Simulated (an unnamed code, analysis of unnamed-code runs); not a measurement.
# monolayer CaHBr with V_H, part 2 of 2

Question: what does V_H cost in monolayer CaHBr, which spin state does it take, and where do its states lie against the vacuum level? Model: a cell of 54 host atoms with 1 H taken out, with vacuum above and below.

unnamed code; plane-wave PAW DFT, PBE; supercells relaxed in a periodic cell with vacuum, the primitive cell and the final single points with the Coulomb interaction cut along the normal.

So far. Step 4 (Band edges against the vacuum level): The band edges were searched for over the zone, on the density of this mesh. The valence top lies 6.85 eV and the conduction bottom 2.63 eV below the vacuum level: a gap of 4.22 eV.

## Step 5: Relaxing the neutral defect

Level of this step: plane-wave PAW DFT, PBE, fully periodic cell with vacuum; relaxation of a defect in a monolayer at fixed charge, a uniform background where charged (unnamed code).

Atoms start from random displacements, so no symmetry is imposed. The relaxation runs in a plain periodic cell, 19 Å high against 38 Å with the cut-off, with 14 Å between the perfect sheet and its image; that is cheaper, but a defect with a dipole feels the field of its images there. The electron count is odd, and the moment is held at 1 μB.

Input file q0_M1.relax/input.yaml:

```yaml
crystal:
  lattice:
    - [11.48911027, 0.0, 0.0]
    - [0.0, 11.48911027, 0.0]
    - [0.0, 0.0, 19.0]
  atoms:
    - { symbol: Ca, position: [0.0, 0.0, 0.56826808] }
    - { symbol: Ca, position: [0.16666667, 0.16666667, 0.43173192] }
    - { symbol: H, position: [0.16666667, 0.0, 0.5] }
    - { symbol: H, position: [0.0, 0.16666667, 0.5] }
    - { symbol: Br, position: [0.16666667, 0.16666667, 0.64089359] }
    - { symbol: Br, position: [0.0, 0.0, 0.35910641] }
    - { symbol: Ca, position: [0.0, 0.33333333, 0.56826808] }
    - { symbol: Ca, position: [0.16666667, 0.5, 0.43173192] }
    - { symbol: H, position: [0.16666667, 0.33333333, 0.5] }
    - { symbol: H, position: [0.0, 0.5, 0.5] }
    - { symbol: Br, position: [0.16666667, 0.5, 0.64089359] }
    - { symbol: Br, position: [0.0, 0.33333333, 0.35910641] }
    - { symbol: Ca, position: [0.0, 0.66666667, 0.56826808] }
    - { symbol: Ca, position: [0.16666667, 0.83333333, 0.43173192] }
    - { symbol: H, position: [0.16666667, 0.66666667, 0.5] }
    - { symbol: H, position: [0.0, 0.83333333, 0.5] }
    - { symbol: Br, position: [0.16666667, 0.83333333, 0.64089359] }
    - { symbol: Br, position: [0.0, 0.66666667, 0.35910641] }
    - { symbol: Ca, position: [0.33333333, 0.0, 0.56826808] }
    - { symbol: Ca, position: [0.5, 0.16666667, 0.43173192] }
    - { symbol: H, position: [0.5, 0.0, 0.5] }
    - { symbol: H, position: [0.33333333, 0.16666667, 0.5] }
    - { symbol: Br, position: [0.5, 0.16666667, 0.64089359] }
    - { symbol: Br, position: [0.33333333, 0.0, 0.35910641] }
    - { symbol: Ca, position: [0.33333333, 0.33333333, 0.56826808] }
    - { symbol: Ca, position: [0.5, 0.5, 0.43173192] }
    - { symbol: H, position: [0.5, 0.33333333, 0.5] }
    - { symbol: H, position: [0.33333333, 0.5, 0.5] }
    - { symbol: Br, position: [0.5, 0.5, 0.64089359] }
    - { symbol: Br, position: [0.33333333, 0.33333333, 0.35910641] }
    - { symbol: Ca, position: [0.33333333, 0.66666667, 0.56826808] }
    - { symbol: Ca, position: [0.5, 0.83333333, 0.43173192] }
    - { symbol: H, position: [0.33333333, 0.83333333, 0.5] }
    - { symbol: Br, position: [0.5, 0.83333333, 0.64089359] }
    - { symbol: Br, position: [0.33333333, 0.66666667, 0.35910641] }
    - { symbol: Ca, position: [0.66666667, 0.0, 0.56826808] }
    - { symbol: Ca, position: [0.83333333, 0.16666667, 0.43173192] }
    - { symbol: H, position: [0.83333333, 0.0, 0.5] }
    - { symbol: H, position: [0.66666667, 0.16666667, 0.5] }
    - { symbol: Br, position: [0.83333333, 0.16666667, 0.64089359] }
    - { symbol: Br, position: [0.66666667, 0.0, 0.35910641] }
    - { symbol: Ca, position: [0.66666667, 0.33333333, 0.56826808] }
    - { symbol: Ca, position: [0.83333333, 0.5, 0.43173192] }
    - { symbol: H, position: [0.83333333, 0.33333333, 0.5] }
    - { symbol: H, position: [0.66666667, 0.5, 0.5] }
    - { symbol: Br, position: [0.83333333, 0.5, 0.64089359] }
    - { symbol: Br, position: [0.66666667, 0.33333333, 0.35910641] }
    - { symbol: Ca, position: [0.66666667, 0.66666667, 0.56826808] }
    - { symbol: Ca, position: [0.83333333, 0.83333333, 0.43173192] }
    - { symbol: H, position: [0.83333333, 0.66666667, 0.5] }
    - { symbol: H, position: [0.66666667, 0.83333333, 0.5] }
    - { symbol: Br, position: [0.83333333, 0.83333333, 0.64089359] }
    - { symbol: Br, position: [0.66666667, 0.66666667, 0.35910641] }
basis:
  ecutwfc: 420
  xc_grid: 2
hamiltonian:
  xc: pbe
kpoints:
  mp_grid: { grid: [1, 1, 1] }
magnetization:
  spin_polarized: true
  initial_magnetization: 1
  spin_locking: { lock_magnetization: hard }
scf:
  occupations: { method: fixed }
  max_iter: 60
output:
  forces: true
relax:
  f_tol: 0.03
  max_steps: 80
  random_displacement: { amplitude: 0.03, seed: 8666 }
```

Command:

```bash
$ dft run input.yaml --threads 4 --pin off --max-ram 15073MiB --backend cpu --events-out ev --progress --plain --runs-dir out
```

Numbers of over 12 decimals in the logs are rounded to 6 here.

The log of the run:

```text
[...]
Crystal: 53 atoms, lattice volume = 2507.993 Å³
Basis set: ecut = 420 eV, 48983 PW (Γ), exchange–correlation on 160×160×256 points (8 copies of the dense FFT grid, shifted against one another)
Bands: 215, of which v1, the nominal top of the filled ones, is band 162 counted from 1 (161 counted from 0)
Symmetry: 1 space group operations
k-points: 1
[...]
Starting moments: Σ|m| = 1 μB on 53 of 53 sites
[...]
SCF iter   1: F=—  HF=-83150.671806 eV  |F-HF|=—  |Δ(HF+E_count)|=         —  Δρ=1.46e-2 (↑1.40e-2 ↓1.46e-2)  dr2=3.41e1  dr2_m=5.38e-2  M=1.000 μB ∫|m|=1.032 μB  β_m=0.30  ethr=3.10e-3  ⟨swp⟩=10.0  Hψ=1422  notcnv=0  defer=98
[...]
spin=Collinear: Resta preconditioning applied to the charge; magnetization (m = ρ↑ − ρ↓) channel mixes plain (no charge-response kernel on spin).
SCF iter   2: F=—  HF=-83143.979630 eV  |F-HF|=—  |Δ(HF+E_count)|=    6.69e0  Δρ=9.11e-3 (↑8.67e-3 ↓9.11e-3)  dr2=1.14e1  dr2_m=3.12e-2  M=1.000 μB ∫|m|=1.027 μB  β_m=0.51  ethr=3.10e-3  ⟨swp⟩=2.5  Hψ=612  notcnv=0  defer=96
[...]
SCF iter   7: F=-83141.155508 eV  HF=-83141.155504 eV  |F-HF|=4.57e-6  |Δ(HF+E_count)|=   4.76e-5  Δρ=7.88e-6 (↑7.88e-6 ↓7.88e-6)  dr2=4.68e-6  dr2_m=6.17e-8  M=1.000 μB ∫|m|=1.034 μB  ethr=6.97e-9  ⟨swp⟩=5.5  Hψ=1647  notcnv=0
SCF 1 converged in 7 iterations: F = -83141.155508 eV  dr2 = 4.68e-6
[...]
relax step   1: F+E_penalty+E_count = -83141.15550815 eV  Δ(F+E_penalty+E_count) = +0.000e0 eV  max|allowed force component| = 2.809e-1 eV/Å  Δτ_max = 0.0000 Å  (7 SCF iters, dr2 threshold 2.25e-5 eV, accepted)
[...]
relax step   2: F+E_penalty+E_count = -83140.97049383 eV  Δ(F+E_penalty+E_count) = +1.850e-1 eV  max|allowed force component| = 5.784e-1 eV/Å  Δτ_max = 0.1601 Å  (6 SCF iters, dr2 threshold 4.93e-6 eV, rejected (line search))
[...]
relax step   3: F+E_penalty+E_count = -83141.24501497 eV  Δ(F+E_penalty+E_count) = -8.951e-2 eV  max|allowed force component| = 1.115e-2 eV/Å  Δτ_max = 0.0523 Å  (7 SCF iters, accepted)
SCF converged after 7 iterations
Stability checked in part: among states of this total moment the steps that led to this state did not find it unstable. No probe was made; neither looks for a lower state of another moment (fixed_total_moment; see scf.lower_state_search)
Magnetization: 1.0000 μB (162.0000 up, 161.0000 down)
Absolute magnetization: 1.0374 μB (∫|ρ↑−ρ↓|, with the PAW one-centre terms)
[...]
Per-site moments (μB) at R_I (Å): [(0.000164903, 0.953082), (0.000166278, 0.953451), (1.2992311552331672e-5, 0.953252), [... 50 left out ...]
Free energy (F): -83141.245015 eV
[...]
Internal energy: -83141.245015 eV  (E = F + TS)
E sigma→0 (E₀):  -83141.245015 eV
Fermi energy:    0.583755 (↑ 0.583755, ↓ -2.254174) eV
[...]
--- Forces (eV/Å), atoms counted from 1 ---
  atom   1  Ca     0.00382954    -0.00131043     0.00478004
  atom   2  Ca     0.00148759     0.00073810     0.00270099
  [... 23 atoms left out ...]
  atom  26  Ca     0.00052291    -0.00270910     0.00389156
  [... 1 atom left out ...]
  atom  28  H     -0.00144518    -0.00155732     0.00181457
  [... 2 atoms left out ...]
  atom  31  Ca     0.00031657    -0.00107233    -0.00176012
  atom  32  Ca     0.00182084     0.00762405     0.00460491
  atom  33  H     -0.00395758     0.00018047    -0.00311760
  atom  34  Br    -0.00173292     0.01114667     0.00725268
  [... 10 atoms left out ...]
  atom  45  H     -0.00007853    -0.00092342     0.00484721
  [... 2 atoms left out ...]
  atom  48  Ca     0.00449873    -0.00302742    -0.00587981
  [... 2 atoms left out ...]
  atom  51  H      0.00078591    -0.00021782     0.00006834
  [... 1 atom left out ...]
  atom  53  Br     0.00332378     0.00264984    -0.00256206
  max |Σ_I F_I| component: 1.54e-5 eV/Å
--- Relaxed structure (3 steps of the walk, 2 accepted, 0 SCFs on fresh bases) ---
  F+E_penalty+E_count = -83141.24501497 eV   max|allowed force component| = 1.115e-2 eV/Å
  atoms:
    - { symbol: Ca, position: [-0.000388, 0.000220, 0.568067] }
    - { symbol: Ca, position: [0.166147, 0.166752, 0.431728] }
    [... 23 atoms left out ...]
    - { symbol: Ca, position: [0.499659, 0.498077, 0.429991] }
    [... 1 atom left out ...]
    - { symbol: H, position: [0.334167, 0.501301, 0.499925] }
    [... 2 atoms left out ...]
    - { symbol: Ca, position: [0.330911, 0.666680, 0.569934] }
    - { symbol: Ca, position: [0.499612, 0.835357, 0.429968] }
    - { symbol: H, position: [0.334281, 0.832232, 0.500032] }
    - { symbol: Br, position: [0.499793, 0.832560, 0.640258] }
    [... 10 atoms left out ...]
    - { symbol: H, position: [0.665158, 0.501292, 0.499850] }
    [... 2 atoms left out ...]
    - { symbol: Ca, position: [0.668424, 0.666784, 0.569930] }
    [... 2 atoms left out ...]
    - { symbol: H, position: [0.665153, 0.832185, 0.499900] }
    [... 1 atom left out ...]
    - { symbol: Br, position: [0.665916, 0.666611, 0.359459] }
```

Wall time 56 s (4 threads of Arm Neoverse V1, shared host); peak memory 2.8 GiB; 3.7 min of CPU time.

In the next tables energies count from the displaced start, and moves from the positions in the input.

Step by step:

| step | energy less that of the first step (eV) | largest force component (eV/Å) |
| --- | --- | --- |
| 1 | 0.0000 | 0.2809 |
| 2 | 0.1850 | 0.5784 |
| 3 | -0.0895 | 0.0111 |

Relaxation step 2 was tried and not accepted.

The atoms that moved most (Å, from the sites as typed, ahead of the random displacement, the mean shift of all atoms taken out):

| atom | dx | dy | dz | length |
| --- | --- | --- | --- | --- |
| Ca31 | -0.024 | -0.001 | 0.033 | 0.040 |
| Ca48 | 0.024 | 0.001 | 0.032 | 0.040 |
| Ca32 | -0.001 | 0.023 | -0.033 | 0.040 |
| Ca26 | 0.000 | -0.023 | -0.032 | 0.039 |
| H33 | 0.015 | -0.013 | 0.001 | 0.020 |
| H45 | -0.013 | 0.014 | -0.002 | 0.020 |
| H28 | 0.013 | 0.014 | -0.001 | 0.020 |
| H51 | -0.014 | -0.014 | -0.001 | 0.019 |

The atoms nearest to the centre after the run:

| atom | distance (Å) |
| --- | --- |
| Ca48 | 2.347 |
| Ca26 | 2.350 |
| Ca32 | 2.351 |
| Ca31 | 2.354 |
| H45 | 2.685 |
| H51 | 2.686 |
| H28 | 2.691 |
| H33 | 2.691 |

With the common shift of the atoms taken out, the largest displacement is 0.04 Å, and the sheet with its defect is 0.00 Å thicker than the perfect one.

## Step 6: Energies and states on the vacuum scale

Single points with the cut-off give energies without the images along the normal, and levels against the vacuum; the images in the plane remain.

The cell differs from the one that the last finished run ended in (c 19.000 → 38.000 Å).

Input file q0_M1.point.pbe/input.yaml:

```yaml
crystal:
  lattice:
    - [11.48911027, 0.0, 0.0]
    - [0.0, 11.48911027, 0.0]
    - [0.0, 0.0, 38.0]
  atoms:
    - { symbol: Ca, position: [-0.00038774, 0.00022012, 0.53403364] }
    - { symbol: Ca, position: [0.16614735, 0.16675166, 0.46586407] }
[... 23 atom lines left out ...]
    - { symbol: Ca, position: [0.49965858, 0.49807738, 0.46499531] }
[... 4 atom lines left out ...]
    - { symbol: Ca, position: [0.33091067, 0.66667958, 0.53496707] }
    - { symbol: Ca, position: [0.49961222, 0.83535701, 0.46498417] }
[... 12 atom lines left out ...]
    - { symbol: H, position: [0.66515826, 0.50129218, 0.49992495] }
[... 2 atom lines left out ...]
    - { symbol: Ca, position: [0.66842375, 0.66678371, 0.5349648] }
[... 2 atom lines left out ...]
    - { symbol: H, position: [0.66515265, 0.83218458, 0.49995] }
[... 1 atom line left out ...]
    - { symbol: Br, position: [0.66591612, 0.66661108, 0.42972968] }
  periodic: [true, true, false]
basis:
  ecutwfc: 420
  xc_grid: 2
hamiltonian:
  xc: pbe
kpoints:
  mp_grid: { grid: [1, 1, 1] }
magnetization:
  spin_polarized: true
  initial_magnetization: 1
  spin_locking: { lock_magnetization: hard }
scf:
  occupations: { method: fixed }
  max_iter: 60
output:
  forces: true
  eigenvalues: true
  eigenstates: { localisation: true }
  populations: true
checkpoint:
  write: "../q0_M1.point.pbe.run"
  compress: false
  write_wavefunctions: false
  write_every: 100000
```

The log of the run:

```text
[...]
Crystal: 53 atoms, lattice volume = 5015.987 Å³
Basis set: ecut = 420 eV, 97983 PW (Γ), exchange–correlation on 160×160×512 points (8 copies of the dense FFT grid, shifted against one another)
Bands: 215, of which v1, the nominal top of the filled ones, is band 162 counted from 1 (161 counted from 0)
Symmetry: 1 space group operations
[...]
k-points: 1
[...]
Starting moments: Σ|m| = 1 μB on 53 of 53 sites
[...]
SCF iter   1: F=—  HF=-83150.750315 eV  |F-HF|=—  |Δ(HF+E_count)|=         —  Δρ=1.03e-2 (↑9.95e-3 ↓1.03e-2)  dr2=3.39e1  dr2_m=5.14e-2  M=1.000 μB ∫|m|=1.031 μB  β_m=0.30  ethr=3.10e-3  ⟨swp⟩=9.0  Hψ=2262  notcnv=0  defer=104
[...]
SCF iter  11: F=-83141.245015 eV  HF=-83141.245015 eV  |F-HF|=2.65e-9  |Δ(HF+E_count)|=   2.68e-8  Δρ=1.38e-7 (↑1.33e-7 ↓1.38e-7)  dr2=2.90e-9  dr2_m=2.57e-10  M=1.000 μB ∫|m|=1.036 μB  ethr=1.10e-11  ⟨swp⟩=3.0  Hψ=897  notcnv=0
SCF 1 converged in 11 iterations: F = -83141.245015 eV  dr2 = 2.90e-9
[...]
SCF converged after 11 iterations
[...]
Magnetization: 1.0000 μB (162.0000 up, 161.0000 down)
Absolute magnetization: 1.0374 μB (∫|ρ↑−ρ↓|, with the PAW one-centre terms)
[...]
Per-site moments (μB) at R_I (Å): [(0.000164781, 0.953082), (0.000166121, 0.953451), (1.3493452453277226e-5, 0.953252), [... 50 left out ...]
Free energy (F): -83141.245015 eV
[...]
Internal energy: -83141.245015 eV  (E = F + TS)
E sigma→0 (E₀):  -83141.245015 eV
Fermi energy:    -4.033312 (↑ -4.033312, ↓ -6.871195) eV
[...]
--- Forces (eV/Å), atoms counted from 1 ---
  atom   1  Ca     0.00382182    -0.00130607     0.00486085
  atom   2  Ca     0.00148997     0.00073920     0.00277482
  [... 23 atoms left out ...]
  atom  26  Ca     0.00052552    -0.00270742     0.00395659
  [... 1 atom left out ...]
  atom  28  H     -0.00144036    -0.00154035     0.00178385
  atom  29  Br    -0.00450194    -0.00595910     0.00727399
  [... 1 atom left out ...]
  atom  31  Ca     0.00032570    -0.00107129    -0.00169989
  atom  32  Ca     0.00181935     0.00761695     0.00467420
  atom  33  H     -0.00394361     0.00015868    -0.00315093
  atom  34  Br    -0.00175850     0.01113652     0.00719004
  [... 10 atoms left out ...]
  atom  45  H     -0.00009139    -0.00090828     0.00480008
  [... 2 atoms left out ...]
  atom  48  Ca     0.00448908    -0.00303220    -0.00583130
  [... 2 atoms left out ...]
  atom  51  H      0.00076560    -0.00022932     0.00001786
  [... 2 atoms left out ...]
  max |Σ_I F_I| component: 1.13e-6 eV/Å
--- Band table (eV) ---
[...]
° read free of the cell's end (the report's vacuum.weakly_bound_levels)
--- Löwdin populations: 53 sites ---
  site symbol       q [e]    m [muB]
     0     Ca      8.4173     0.0004
     1     Ca      8.4172     0.0004
  [... 23 atoms left out ...]
    25     Ca      8.4783     0.0854
  [... 1 atom left out ...]
    27      H      1.6784     0.0042
    28     Br      7.6481     0.0120
  [... 1 atom left out ...]
    30     Ca      8.4780     0.0849
    31     Ca      8.4783     0.0853
    32      H      1.6784     0.0042
    33     Br      7.6482     0.0120
  [... 10 atoms left out ...]
    44      H      1.6784     0.0042
  [... 2 atoms left out ...]
    47     Ca      8.4781     0.0850
  [... 2 atoms left out ...]
    50      H      1.6785     0.0042
  [... 2 atoms left out ...]
  spilling = 0.015529 (of n_electrons = 323.000000)
```

It took 2 min on 4 threads; peak memory 6 GiB; 7.8 min of CPU time.

With the cut-off the largest force on the relaxed structure is 0.013 eV/Å, so the structure stays at rest.

States next to the filling edge at the first k-point, on the run's own zero (eigenstates.tsv). The participation number counts the atoms that a state is spread over, of 53; bands count from 0.

| spin | band | energy (eV) | occupation | participation | largest share on | share |
| --- | --- | --- | --- | --- | --- | --- |
| down | 155 | -7.187 | 1.00 | 15.9 | H44 | 0.15 |
| down | 156 | -7.170 | 1.00 | 17.2 | Br23 | 0.13 |
| down | 157 | -7.160 | 1.00 | 15.8 | H4 | 0.13 |
| down | 158 | -7.160 | 1.00 | 15.5 | H51 | 0.16 |
| down | 159 | -7.159 | 1.00 | 16.4 | H45 | 0.15 |
| down | 160 | -6.871 | 1.00 | 27.3 | H9 | 0.05 |
| down | 161 | -2.825 | 0.00 | 9.6 | Ca26 | 0.15 |
| down | 162 | -2.603 | 0.00 | 40.0 | Ca2 | 0.04 |
| down | 163 | -2.147 | 0.00 | 34.6 | Ca8 | 0.06 |
| down | 164 | -2.147 | 0.00 | 34.6 | Ca14 | 0.06 |
| down | 165 | -2.145 | 0.00 | 32.4 | Ca20 | 0.08 |
| up | 156 | -7.171 | 1.00 | 17.2 | Br23 | 0.13 |
| up | 157 | -7.166 | 1.00 | 20.0 | H51 | 0.09 |
| up | 158 | -7.166 | 1.00 | 16.5 | H33 | 0.12 |
| up | 159 | -7.165 | 1.00 | 16.8 | H45 | 0.12 |
| up | 160 | -6.879 | 1.00 | 27.2 | H9 | 0.05 |
| up | 161 | -4.033 | 1.00 | 8.4 | Ca26 | 0.16 |
| up | 162 | -2.628 | 0.00 | 39.7 | Ca31 | 0.04 |
| up | 163 | -2.163 | 0.00 | 35.7 | Ca36 | 0.06 |
| up | 164 | -2.162 | 0.00 | 35.7 | Ca43 | 0.05 |
| up | 165 | -2.160 | 0.00 | 34.3 | Ca13 | 0.07 |
| up | 166 | -2.145 | 0.00 | 36.4 | Ca1 | 0.06 |

Under PBE at the zone centre alone, the highest filled state is spin up, spread over 8 of 53 atoms, and the lowest empty one, 1.21 eV above it, is spin down, spread over 10 of 53 atoms.

Valence electrons by atom (Löwdin), nearest atoms first, with the excess over far atoms of the same element, which can also hold differences between inequivalent host sites (the log counts sites from 0):

| atom | distance from the centre (Å) | electrons | excess |
| --- | --- | --- | --- |
| Ca48 | 2.35 | 8.478 | 0.060 |
| Ca26 | 2.35 | 8.478 | 0.060 |
| Ca32 | 2.35 | 8.478 | 0.060 |
| Ca31 | 2.35 | 8.478 | 0.060 |
| H45 | 2.69 | 1.678 | -0.002 |
| H51 | 2.69 | 1.678 | -0.002 |
| H28 | 2.69 | 1.678 | -0.002 |
| H33 | 2.69 | 1.678 | -0.002 |

The largest moments in the atoms' spheres: Ca32 0.04, Ca26 0.04, Ca48 0.04, Ca31 0.04, Br35 0.01, Br34 0.01 μB.

Formation energy from total energies, with H (H2 molecule) as references:

| total moment (μB) | formation energy (eV) |
| --- | --- |
| 1 | 1.36 |

Levels in the gap that spread over about a quarter of the atoms at most (wider ones, and those within about 0.1 eV of an edge, are left out):

| spin | occupation | above the perfect sheet's valence top (eV) | atoms it spreads over |
| --- | --- | --- | --- |
| down | 0.00 | 4.03 | 9.6 |
| up | 1.00 | 2.82 | 8.4 |

## Step 7: Results

```yaml
valence_top_of_the_perfect_sheet_below_vacuum: 6.85 eV
gap_of_the_perfect_sheet_pbe: 4.22 eV
largest_displacement_common_shift_taken_out: 0.04 Å
atoms_nearest_to_the_centre: Ca 2.35, Ca 2.35, Ca 2.35, Ca 2.35, H 2.69, H 2.69, H 2.69, H 2.69 Å
formation_energy_elements_as_references_pbe: 1.36 eV
moment_of_the_lowest_state_among_those_obtained: 1 μB
levels_over_0p1_ev_inside_the_gap_on_about_a_quarter_of_the_atoms_or_fewer: 2
```

What this shows: Under PBE the neutral defect costs 1.36 eV against the perfect sheet and the elements' reference phases, with the moment held at 1 μB, the only one obtained. 2 localised Kohn–Sham levels lie inside the gap, counting those on about a quarter of the atoms or fewer and clear of the band edges; the highest filled one is 2.82 eV above the valence top; the lowest empty one is 0.19 eV below the conduction bottom. What this leaves open: the images lie 11.5 Å apart in the plane; semilocal functionals make the gap too small and spread bound carriers; Kohn–Sham levels are not transition levels, and excitons, strong in sheets, are left out; a free-standing sheet, no substrate.

[Logs are printed without paths, hosts, clocks, repeated set-up lines and the standing remarks that a program may print on its own settings, such as how far it seeks lower states.]

[Hosts, paths, dates, database ids (printed as entryN), source tags and the programs' standing remarks are cut or masked in the printed files.]

[Maps of the electrostatic potential energy from the unnamed code leave out the sawtooth potential of an applied field or a dipole correction, so their vacuum need not be flat.]
